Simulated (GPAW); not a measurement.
# GeSe (Pnma): dielectric function, part 2 of 2

Wanted: the dielectric function of GeSe (Pnma), with cost.

GPAW 26.7.0; PBE and many-body steps on it, plane waves.

So far. Step 4 (ALDA response): The static value is 19.31. Step 5 (RPA response, local-field cutoff (2×6×6 mesh, 240 …): The static value is 20.45.

The database entry behind the starting cell differs from later determinations by our own check (about 0.3 % short), so it need not match the best structure at ambient conditions.

### 6. RPA response, fewer bands (2×6×6 mesh, 25 bands, screening to 50 eV, broadening 0.2 eV)

Level of this step: linear response, RPA, on PBE, plane waves, PAW (GPAW).

File run.py:

```python
import json
import numpy as np
from gpaw.mpi import world
from gpaw.response.df import DielectricFunction

df = DielectricFunction('full.gpw',
    ecut=50,
    nbands=25,
    eta=0.2,
    frequencies={'type': 'nonlinear', 'domega0': 0.05, 'omega2': 10.0},
    intraband=False,
    txt='df.txt')
res = {'optical': {}, 'eels': []}
for d in 'xyz':
    y0, y = df.get_dielectric_function(direction=d, xc='RPA', filename=None)
    res['optical'][d] = [y0.real, y0.imag, y.real, y.imag]
res['w'] = df.get_frequencies()
for q_c in []:
    res['eels'].append(df.get_eels_spectrum(q_c=q_c, xc='RPA', filename=None))

if world.rank == 0:
    with open('result.json', 'w') as f:
        json.dump(res, f, default=lambda x: x.tolist())
```

Launch:

```bash
$ mpirun -n 4 gpaw python run.py
```

Numbers of over 12 decimals in the logs are rounded to 6 here.

What it wrote:

```text
Using integrator: PointIntegrator
NonLinearFrequencyDescriptor(from 0.000 to 19.707 eV, 218 points)
Nonperiodic BCs:  [False False False]
Using integrator: PointIntegrator
NonLinearFrequencyDescriptor(from 0.000 to 19.707 eV, 218 points)
Nonperiodic BCs:  [False False False]

Calculating chi0 body with:
    Ground state adapter containing:
    Number of spins: 1
    Number of kpoints: 72
    Number of irreducible kpoints: 40
    Number of completely occupied states: 20
    Number of partially occupied states: 20
    Occupied states memory: 7.91015625 M / cpu

[...]
Ground state adapter containing:
    Number of spins: 1
    Number of kpoints: 72
    Number of irreducible kpoints: 40
    Number of completely occupied states: 20
    Number of partially occupied states: 20
    Occupied states memory: 7.91015625 M / cpu

    Linear response parametrization:
    Number of frequency points: 218
    Planewave cutoff: 50.0
    Number of bands: 25
    Number of planewaves: 141
    Broadening (eta): 0.2
Integrating chi0 head and wings.

Symmetries of q_c:
    Direct symmetries (Uq -> q): 2
    Indirect symmetries (TUq -> q): 0
In total 2 allowed symmetries.

  [... matrices ...]
40 groups of equivalent kpoints. 44.444444% reduction.

Integral kind: spectral function wings
```

Run time: 6.6 s. Hardware: 4 MPI ranks of Arm Neoverse V1, shared host; peak memory 1.5 GiB.

This step gave:

```yaml
eps_at_zero_frequency: 16.27
the_same_without_local_fields: 17.54
```

### 7. RPA response, scissors (2×6×6 mesh, 240 bands, screening to 50 eV, broadening 0.2 eV)

Edit run.py of step 6 so:

```diff
@@ -7,3 +7,3 @@
     ecut=50,
-    nbands=25,
+    nbands=240,
     eta=0.2,
@@ -11,2 +11,3 @@
     intraband=False,
+    eshift=0.5,
     txt='df.txt')
```

Launch:

```bash
$ mpirun -n 4 gpaw python run.py
```

What it wrote:

```text
Using integrator: PointIntegrator
NonLinearFrequencyDescriptor(from 0.000 to 72.321 eV, 363 points)
Nonperiodic BCs:  [False False False]
Using integrator: PointIntegrator
NonLinearFrequencyDescriptor(from 0.000 to 72.321 eV, 363 points)
Nonperiodic BCs:  [False False False]

Calculating chi0 body with:
    Ground state adapter containing:
    Number of spins: 1
    Number of kpoints: 72
    Number of irreducible kpoints: 40
    Number of completely occupied states: 20
    Number of partially occupied states: 20
    Occupied states memory: 7.91015625 M / cpu

[...]
Number of spins: 1
    Number of kpoints: 72
    Number of irreducible kpoints: 40
    Number of completely occupied states: 20
    Number of partially occupied states: 20
    Occupied states memory: 7.91015625 M / cpu

    Linear response parametrization:
    Number of frequency points: 363
    Planewave cutoff: 50.0
    Number of bands: 240
    Number of planewaves: 141
    Broadening (eta): 0.2
Integrating chi0 head and wings.

Symmetries of q_c:
    Direct symmetries (Uq -> q): 2
    Indirect symmetries (TUq -> q): 0
In total 2 allowed symmetries.

  [... matrices ...]
40 groups of equivalent kpoints. 44.444444% reduction.

Integral kind: spectral function wings
```

The job ended after 55 s (4 MPI ranks; peak memory 2.5 GiB; 3.6 min of CPU time).

This step gave:

```
ε at zero frequency           : 15.78
the same without local fields : 17.45
```

The static value is 15.78.

The ε₂ has structure finer than the step of the table below, so its rows give means over 2 eV, whole bins alone (the curve runs from 0 to 39.8 eV). Peaks (eV: height): xx, no local fields 2.2: 29.0, 3.8: 22.6; xx, local fields 2.2: 27.6; yy, no local fields 3.2: 27.6; yy, local fields 3.2: 24.9; zz, no local fields 3.8: 25.2.

RPA, broadening 0.2 eV. ε₂ against photon energy; means over each step:

| photon energy (eV) | xx, no local fields | xx, local fields | yy, no local fields | yy, local fields | zz, no local fields | zz, local fields |
| --- | --- | --- | --- | --- | --- | --- |
| 2 | 16.1 | 15.3 | 8.39 | 7.34 | 8.71 | 7.64 |
| 4 | 18.6 | 14.8 | 20.7 | 19.1 | 20.8 | 18.1 |
| 6 | 9.25 | 7.79 | 8.19 | 7.68 | 7.63 | 7.17 |
| 8 | 3.65 | 3.66 | 3.40 | 3.07 | 3.32 | 2.90 |
| 10 | 2.83 | 2.65 | 2.39 | 2.09 | 2.60 | 2.28 |
| 12 | 1.31 | 1.77 | 1.33 | 1.33 | 1.64 | 1.62 |
| 14 | 0.668 | 0.947 | 0.700 | 0.752 | 0.739 | 0.981 |
| 16 | 0.497 | 0.559 | 0.485 | 0.459 | 0.504 | 0.570 |
| 18 | 0.343 | 0.387 | 0.372 | 0.386 | 0.367 | 0.404 |
| 20 | 0.217 | 0.321 | 0.232 | 0.354 | 0.235 | 0.333 |
| 22 | 0.167 | 0.232 | 0.153 | 0.228 | 0.156 | 0.233 |
| 24 | 0.116 | 0.175 | 0.115 | 0.174 | 0.124 | 0.193 |
| 26 | 0.0895 | 0.136 | 0.0881 | 0.135 | 0.0857 | 0.143 |
| 28 | 0.0690 | 0.113 | 0.0697 | 0.112 | 0.0729 | 0.122 |
| 30 | 0.0539 | 0.0947 | 0.0605 | 0.105 | 0.0557 | 0.106 |
| 32 | 0.0473 | 0.0825 | 0.0449 | 0.0867 | 0.0440 | 0.0877 |
| 34 | 0.0390 | 0.0767 | 0.0361 | 0.0768 | 0.0336 | 0.0729 |
| 36 | 0.0295 | 0.0670 | 0.0292 | 0.0662 | 0.0272 | 0.0586 |
| 38 | 0.0232 | 0.0502 | 0.0236 | 0.0581 | 0.0226 | 0.0476 |

### 8. RPA response, no empty band (2×6×6 mesh, 20 bands, screening to 30 eV, broadening 0.2 eV)

Edit run.py of step 7 so:

```diff
@@ -6,4 +6,4 @@
 df = DielectricFunction('full.gpw',
-    ecut=50,
-    nbands=240,
+    ecut=30,
+    nbands=20,
     eta=0.2,
@@ -11,3 +11,2 @@
     intraband=False,
-    eshift=0.5,
     txt='df.txt')
```

Launch:

```bash
$ mpirun -n 4 gpaw python run.py
```

What it wrote:

```text
Using integrator: PointIntegrator
NonLinearFrequencyDescriptor(from 0.000 to 14.734 eV, 184 points)
Nonperiodic BCs:  [False False False]
Using integrator: PointIntegrator
NonLinearFrequencyDescriptor(from 0.000 to 14.734 eV, 184 points)
Nonperiodic BCs:  [False False False]

Calculating chi0 body with:
    Ground state adapter containing:
    Number of spins: 1
    Number of kpoints: 72
    Number of irreducible kpoints: 40
    Number of completely occupied states: 20
    Number of partially occupied states: 20
    Occupied states memory: 7.91015625 M / cpu

[...]
Ground state adapter containing:
    Number of spins: 1
    Number of kpoints: 72
    Number of irreducible kpoints: 40
    Number of completely occupied states: 20
    Number of partially occupied states: 20
    Occupied states memory: 7.91015625 M / cpu

    Linear response parametrization:
    Number of frequency points: 184
    Planewave cutoff: 30.0
    Number of bands: 20
    Number of planewaves: 69
    Broadening (eta): 0.2
Integrating chi0 head and wings.

Symmetries of q_c:
    Direct symmetries (Uq -> q): 2
    Indirect symmetries (TUq -> q): 0
In total 2 allowed symmetries.

  [... matrices ...]
40 groups of equivalent kpoints. 44.444444% reduction.

Integral kind: spectral function wings
```

It took 5.3 s on 4 MPI ranks; peak memory 1.2 GiB.

Numbers from this step:

* ε at zero frequency: 1
* the same without local fields: 1

The run ended normally, though the input holds a fault or crude settings.

The fault put into this input: no empty band.

### 9. The runs together

Times are wall times on 4 MPI ranks of Arm Neoverse V1, shared host, good to a factor of about two.

| run | ε(0) | without local fields | time |
| --- | --- | --- | --- |
| RPA response | 18.44 | 20.50 | 2 min |
| ALDA response | 19.31 | 20.50 | 97 s |
| RPA response, local-field cutoff (2×6×6 mesh, 240 bands, screening to 5 eV, broadening 0.2 eV) | 20.45 | 20.50 | 69 s |
| RPA response, fewer bands (2×6×6 mesh, 25 bands, screening to 50 eV, broadening 0.2 eV) | 16.27 | 17.54 | 6.6 s |
| RPA response, scissors (2×6×6 mesh, 240 bands, screening to 50 eV, broadening 0.2 eV) | 15.78 | 17.45 | 55 s |

### 10. Outcome

| Item | Value |
| --- | --- |
| RPA response | ε(0) 18.44 |
| ALDA response | ε(0) 19.31 |
| RPA response, local-field cutoff (2×6×6 mesh, 240 bands, screening to 5 eV, broadening 0.2 eV) | ε(0) 20.45 |
| RPA response, fewer bands (2×6×6 mesh, 25 bands, screening to 50 eV, broadening 0.2 eV) | ε(0) 16.27 |
| RPA response, scissors (2×6×6 mesh, 240 bands, screening to 50 eV, broadening 0.2 eV) | ε(0) 15.78 |

In words: In the optical limit the electronic ε(0) is 18.44, against 20.50 without local fields. ALDA response: ε(0) = 19.31. RPA response, local-field cutoff (2×6×6 mesh, 240 bands, screening to 5 eV, broadening 0.2 eV): ε(0) = 20.45. RPA response, fewer bands (2×6×6 mesh, 25 bands, screening to 50 eV, broadening 0.2 eV): ε(0) = 16.27. RPA response, scissors (2×6×6 mesh, 240 bands, screening to 50 eV, broadening 0.2 eV): ε(0) = 15.78. ε(0) converges slowly with a Γ-centred mesh, and this one is not shown settled. Unless a shift is named, the levels are those of the density functional, and only a kernel with a long-range part can bind an exciton.

[Paths, hosts, dates, memory and timing lines, banners, echoed tables and standing remarks are left out of the program output.]

[Logs are printed without paths, hosts, clocks, repeated set-up lines and the standing remarks that a program may print on its own settings, such as how far it seeks lower states.]

[Runs of the session that timed out or met a known fault of the program may be left out.]

[Hosts, paths, dates, database ids (printed as entryN), source tags and the programs' standing remarks are cut or masked in the printed files.]
